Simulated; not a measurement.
# SrO (Fm-3m): V_Sr-V_O, q = +1, part 2 of 2

How does the lattice of SrO (Fm-3m) respond to V_Sr-V_O at charge +1, and which states lie at the filling edge? The model is a cell of 54 host atoms with 1 Sr and 1 O taken out.

Plane-wave PAW DFT, r2SCAN; relaxation and single points of a defect supercell at fixed charge in a uniform background.

So far: The structure; Geometry, r2SCAN.

## 3. Single point on the relaxed structure

Level of this step: plane-wave PAW DFT, r2SCAN; single point of a charged defect supercell on the structure relaxed with r2SCAN; PAW set soft_1.

The relaxed structure is kept and the sampling changed to a 2×2×2 shifted mesh. This run also reports how far each state near the gap is spread, and the spin density at the nuclei.

The sampling is now a 2×2×2 shifted mesh.

File qp1_M1.point/input.yaml:

```yaml
crystal:
  checkpoint: "../qp1_M1.relax.run"
  host: checkpoint
total_charge: 1
basis:
  ecutwfc: 500
  xc_grid: 2
hamiltonian:
  xc: r2scan
  pseudopotentials: { kind: paw, paw: { folder: soft_1 } }
kpoints:
  mp_grid: { grid: [2, 2, 2], shift: [0.5, 0.5, 0.5] }
magnetization:
  spin_polarized: true
  initial_magnetization: 1
  spin_locking: { lock_magnetization: hard }
scf:
  occupations: { method: fermi_dirac, width: 0.01 }
  max_iter: 80
output:
  forces: true
  eigenvalues: true
  charged_corrections:
    epsilon: 3.86
    static_epsilon: 21.43
    defect_position: [0.416667, 0.583333, 0.583333]
  eigenstates: { localisation: true }
  populations: true
  efg: {}
checkpoint:
  read: "../qp1_M1.relax.run"
  write: "../qp1_M1.point.run"
  compress: false
  write_wavefunctions: false
  write_every: 100000
```

Launch:

```
$ dft run input.yaml --threads 4 --pin off --max-ram 15073MiB --backend cpu --events-out ev --progress --plain --runs-dir out
```

Numbers of over 12 decimals in the logs are rounded to 6 here.

What it wrote:

```text
[...]
crystal.checkpoint: the structure is that of <dir>, a `relax` run, at its step 7: its result, under r2scan at a charge of 1 e; 52 atoms read, 0 with a starting moment; crystal.structure_sha256 for this input is
Sr: output.efg is read without spin–orbit coupling, which moves field gradients at and beside such atoms by some per cent and up to a factor of two; PAW files take it under magnetization.noncollinear and magnetization.spin_orbit
[...]
Crystal: 52 atoms, lattice volume = 927.516 Å³
Basis set: ecut = 500 eV, 23505 PW (Γ), exchange–correlation on 160×160×160 points (8 copies of the dense FFT grid, shifted against one another)
Bands: 260, of which v1, the nominal top of the filled ones, is band 208 counted from 1 (207 counted from 0)
Symmetry: 1 space group operations
[...]
k-points: 4 of 8 (time reversal used)
[...]
Stability of the state it starts from, as read at its close in the collinear treatment: not read, because the mixer in use, unlike msr1, does not test its closes by its own steps (another_mixer); its run was given moments
Starting moments: Σ|m| = 1 μB on 52 of 52 sites; this step starts from the density that it was given
[...]
SCF iter  16: F=-107307.637374 eV  HF=-107307.637374 eV  |F-HF|=2.49e-9  |Δ(HF+E_count)|=   1.43e-9  Δρ=4.41e-7 (↑3.76e-7 ↓4.41e-7)  dr2=5.27e-9  dr2_τ=5.39e-11  dr2_m=8.79e-11  M=1.000 μB ∫|m|=1.216 μB  ethr=4.14e-12  ⟨swp⟩=2.5  Hψ=3828  notcnv=0
SCF 1 converged in 16 iterations: F = -107307.637374 eV  dr2 = 5.27e-9
[...]
this state was not tested for a lower state beside it, because the mixer in use, unlike msr1, does not test its closes by its own steps (another_mixer; see scf.mixing.algorithm and scf.lower_state_search)
SCF converged after 16 iterations
Magnetization: 1.0000 μB (208.0000 up, 207.0000 down)
Absolute magnetization: 1.2149 μB (∫|ρ↑−ρ↓|, with the PAW one-centre terms)
[...]
Per-site moments (μB) at R_I (Å): [(-0.000275473, 1.060921), (0.106834, 0.989441), (-0.000243603, 1.065104), [... 49 left out ...]
Free energy (F): -107307.637374 eV
[...]
Internal energy: -107307.634715 eV  (E = F + TS)
E sigma→0 (E₀):  -107307.636044 eV
Entropy (-TS):   -0.002659 eV (-0.051 meV/atom)
Fermi energy:    7.075785 (↑ 8.391322, ↓ 7.075713) eV
[...]
--- Forces (eV/Å), atoms counted from 1 ---
  atom   1  Sr    -0.01863103     0.00234895     0.00249697
  atom   2  O      0.00785854    -0.00223795    -0.00155726
  [... 6 atoms left out ...]
  atom   9  Sr     0.00427475    -0.03266534    -0.03165059
  [... 1 atom left out ...]
  atom  11  Sr     0.01155243    -0.00693439     0.00629826
  [... 3 atoms left out ...]
  atom  15  Sr     0.00985393     0.00632285    -0.00748864
  [... 2 atoms left out ...]
  atom  18  O      0.00456696     0.00215410     0.00165325
  [... 9 atoms left out ...]
  atom  28  Sr     0.01169134    -0.01103068     0.00496803
  atom  29  O     -0.00839025    -0.02053120     0.02280960
  [... 2 atoms left out ...]
  atom  32  Sr     0.01156065     0.00507742    -0.01077636
  atom  33  O     -0.00617630     0.02284646    -0.02016815
  [... 12 atoms left out ...]
  atom  46  O     -0.00070208    -0.02712504     0.02015272
  [... 3 atoms left out ...]
  atom  50  O     -0.00199180     0.01952722    -0.02655283
  [... 2 atoms left out ...]
  max |Σ_I F_I| component: 6.99e-3 eV/Å
--- PAW observables at the nuclei: V_zz in 10²¹ V/m², potentials from the cell's mean, atoms counted from 1 ---
  [... 16 lines on atoms farther from the defect left out ...]
  atom   9  Sr V_zz =    +1.942298   η = 0.7145   by run symmetry: allowed
            electrostatic potential = -5510.830670 V   contact ρ = 414135.365670 e/Å³   contact ρ_s (e/Å³): all electrons -0.132862, valence -0.127456
  [... 2 lines on atoms farther from the defect left out ...]
  atom  11  Sr V_zz =   +12.364876   η = 0.1425   by run symmetry: allowed
[...]
atom  15  Sr V_zz =   +12.362181   η = 0.1407   by run symmetry: allowed
[...]
atom  18  O  V_zz =    +1.047514   η = 0.2062   by run symmetry: allowed
[...]
atom  28  Sr V_zz =   +12.348362   η = 0.1377   by run symmetry: allowed
[...]
atom  29  O  V_zz =    +4.336805   η = 0.0098   by run symmetry: allowed
[...]
atom  32  Sr V_zz =   +12.353033   η = 0.1388   by run symmetry: allowed
[...]
atom  33  O  V_zz =    +4.362403   η = 0.0087   by run symmetry: allowed
[...]
atom  46  O  V_zz =    +4.317574   η = 0.0153   by run symmetry: allowed
[...]
atom  50  O  V_zz =    +4.303742   η = 0.0151   by run symmetry: allowed
[...]
--- Charged-cell corrections in eV (Makov–Payne, q = +1.000 e, ε = 3.860 of the electrons, 21.430 with the ions) ---
[...]
E_corr1          = +0.552417  (monopole, q²α_M/2εL)
  F Makov-Payne    = n/a  (the rows are of the electrons' constant alone; dft place-levels tells what screens the charge)
[...]
--- Band table (eV; the first three rows and the last of 8) ---
[...]
[... further k-points left out ...]
--- Löwdin populations: 52 sites ---
  site symbol       q [e]    m [muB]
     0     Sr      8.3291    -0.0004
     1      O      7.3201     0.1129
  [... 6 atoms left out ...]
     8     Sr      8.3217    -0.0034
  [... 1 atom left out ...]
    10     Sr      8.3130    -0.0018
  [... 3 atoms left out ...]
    14     Sr      8.3130    -0.0018
  [... 2 atoms left out ...]
    17      O      7.3736     0.0001
  [... 9 atoms left out ...]
    27     Sr      8.3131    -0.0018
    28      O      7.2836     0.1887
  [... 2 atoms left out ...]
    31     Sr      8.3131    -0.0018
    32      O      7.2830     0.1897
  [... 12 atoms left out ...]
    45      O      7.2841     0.1877
  [... 3 atoms left out ...]
    49      O      7.2844     0.1872
  [... 2 atoms left out ...]
  spilling = 0.018024 (of n_electrons = 415.000000)
```

The job ended after 5.1 min (4 threads of Arm Neoverse V2, shared host; peak memory 6.2 GiB).

Under r2SCAN at a 2×2×2 shifted mesh the largest force component on this structure is 0.04 eV/Å.

States next to the filling edge at the first k-point, on the run's own zero (eigenstates.tsv). The participation number counts the atoms that a state is spread over, of 52; bands count from 0.

| spin | band | energy (eV) | occupation | participation | largest share on | share |
| --- | --- | --- | --- | --- | --- | --- |
| down | 201 | 6.929 | 1.00 | 18.6 | O16 | 0.09 |
| down | 202 | 6.969 | 1.00 | 17.2 | O20 | 0.10 |
| down | 203 | 6.971 | 1.00 | 20.5 | O16 | 0.08 |
| down | 204 | 7.006 | 1.00 | 13.6 | O44 | 0.21 |
| down | 205 | 7.018 | 1.00 | 17.0 | O27 | 0.10 |
| down | 206 | 7.051 | 0.93 | 10.2 | O44 | 0.27 |
| down | 207 | 7.149 | 0.00 | 9.3 | O46 | 0.15 |
| down | 208 | 9.781 | 0.00 | 8.7 | Sr17 | 0.17 |
| down | 209 | 11.471 | 0.00 | 41.9 | Sr45 | 0.04 |
| down | 210 | 11.489 | 0.00 | 46.5 | Sr1 | 0.03 |
| down | 211 | 11.509 | 0.00 | 45.3 | Sr17 | 0.04 |
| up | 202 | 6.895 | 1.00 | 15.1 | O16 | 0.12 |
| up | 203 | 6.905 | 1.00 | 19.7 | O44 | 0.10 |
| up | 204 | 6.905 | 1.00 | 20.7 | O16 | 0.09 |
| up | 205 | 6.939 | 1.00 | 7.9 | O44 | 0.32 |
| up | 206 | 7.000 | 1.00 | 20.2 | O27 | 0.08 |
| up | 207 | 7.007 | 1.00 | 12.3 | O27 | 0.11 |
| up | 208 | 9.770 | 0.00 | 8.6 | Sr17 | 0.17 |
| up | 209 | 11.470 | 0.00 | 41.9 | Sr45 | 0.04 |
| up | 210 | 11.489 | 0.00 | 46.5 | Sr1 | 0.03 |
| up | 211 | 11.509 | 0.00 | 45.3 | Sr17 | 0.04 |
| up | 212 | 11.953 | 0.00 | 37.9 | Sr17 | 0.08 |

Under r2SCAN at the first k-point of a 2×2×2 shifted mesh, the highest filled state is spin down, spread over 10 of 52 atoms, and the lowest empty one, 0.10 eV above it, is spin down, spread over 9 of 52 atoms.

Löwdin populations of the atoms near the centre, and their excess over far atoms of the same element, which can also hold differences between inequivalent host sites (the log counts sites from 0):

| atom | distance from the centre (Å) | electrons | excess |
| --- | --- | --- | --- |
| Sr11 | 3.04 | 8.313 | -0.014 |
| Sr28 | 3.05 | 8.313 | -0.014 |
| Sr15 | 3.05 | 8.313 | -0.014 |
| O29 | 3.05 | 7.284 | -0.075 |
| Sr32 | 3.05 | 8.313 | -0.014 |
| O46 | 3.06 | 7.284 | -0.074 |
| O33 | 3.06 | 7.283 | -0.075 |
| O50 | 3.06 | 7.284 | -0.074 |

The largest moments in the atoms' spheres: O33 0.17, O29 0.17, O46 0.17, O50 0.17, O2 0.11, O12 0.04 μB.

Isotropic hyperfine couplings from the contact spin densities (Fermi contact term with core polarisation, no dipolar part), the largest:

| atom | isotope | distance from the centre (Å) | contact spin density (e/Å³) | A (MHz) |
| --- | --- | --- | --- | --- |
| O33 | 17O | 3.06 | 0.162 | -14.5 |
| O29 | 17O | 3.05 | 0.161 | -14.5 |
| O46 | 17O | 3.06 | 0.160 | -14.4 |
| O50 | 17O | 3.06 | 0.160 | -14.3 |
| O2 | 17O | 6.39 | 0.104 | -9.3 |
| Sr9 | 87Sr | 3.81 | -0.133 | 3.8 |
| Sr43 | 87Sr | 3.82 | -0.132 | 3.8 |
| Sr30 | 87Sr | 3.82 | -0.121 | 3.5 |
| Sr23 | 87Sr | 3.81 | -0.121 | 3.5 |
| O12 | 17O | 5.91 | 0.0382 | -3.4 |

From the caveats of place-levels on the r2SCAN run of this state at a 2×2×2 shifted mesh, each cut to its opening words:

- charge +1 (1 μB): it parts from the run at its places by a charge that spreads by about 2.7 Å along one vector (1.5 Å or more is wide), by its potential at epsilon 3.86, taken [...]
- charge +1 (1 μB): its alignment with the host at atomic sites is doubtful: the cell is too small to show whether the defect's potential has decayed: take a larger one
- charge +1 (1 μB): the far atoms show a dipole or second moment of the defect's charge, for which the correction takes or leaves out 8.496 eV: further moments aren't read, and [...]
- charge +1 (1 μB): flagged: stability check not made

## 4. Results

| Property | Result |
| --- | --- |
| charge | +1 |
| total moment | 1.00 μB, locked in the input |
| energy gained in the first finished relaxation of this state as set up | 2.33 eV, from the randomly displaced start |
| largest displacement from the ideal sites | 0.21 Å |
| atoms nearest to the centre | Sr 3.04, Sr 3.05, Sr 3.05, O 3.05, Sr 3.05, O 3.06, O 3.06, O 3.06 Å |
| correction by place-levels, image charge and alignment (r2SCAN) | -0.43 eV |
| highest filled state at the first k-point | spin down, spread over 10 of 52 atoms |
| lowest empty state at the first k-point | 0.10 eV above it, spin down, spread over 9 of 52 atoms |
| largest moment in an atom's sphere | 0.17 μB on O33; 3 others come within a tenth of that |
| largest contact hyperfine coupling | -14.5 MHz (17O, O33) |

At charge +1 the cell relaxes by 2.33 eV from its start (a figure that depends in part on that start) in its first finished relaxation; after the last one (r2SCAN) atoms stand up to 0.21 Å from the ideal sites; at the first k-point the highest filled state is spread over 10 of 52 atoms and the lowest empty one lies 0.10 eV above it. place-levels (r2SCAN) holds charge +1 at 1 μB, and puts (+1/0) at 0.09 eV above the valence top, with a gap of 3.80 eV. The energy fell by 2.329 eV from the randomly displaced start; against the sites as typed, O44 ends farthest off, by 0.21 Å, once the mean shift is taken out. Against a neutral run at the same places, place-levels reads the difference in charge as wide (2.69 Å where it is widest against the cell, wide from 1.55 Å); the carrier so read can be that of either run. Limits: r2SCAN makes the gap too small and tends to spread out bound carriers.

[Logs are printed without paths, hosts, clocks, repeated set-up lines and the standing remarks that a program may print on its own settings, such as how far it seeks lower states.]

[Hosts, paths, dates, database ids (printed as entryN), source tags and the programs' standing remarks are cut or masked in the printed files.]

[A defect's name tells the site on which it was built; relaxed atoms can leave that site.]

[For some hosts the program warned that the k-mesh of the response run may be too coarse for force constants and the static dielectric constant; such warnings are not shown here.]
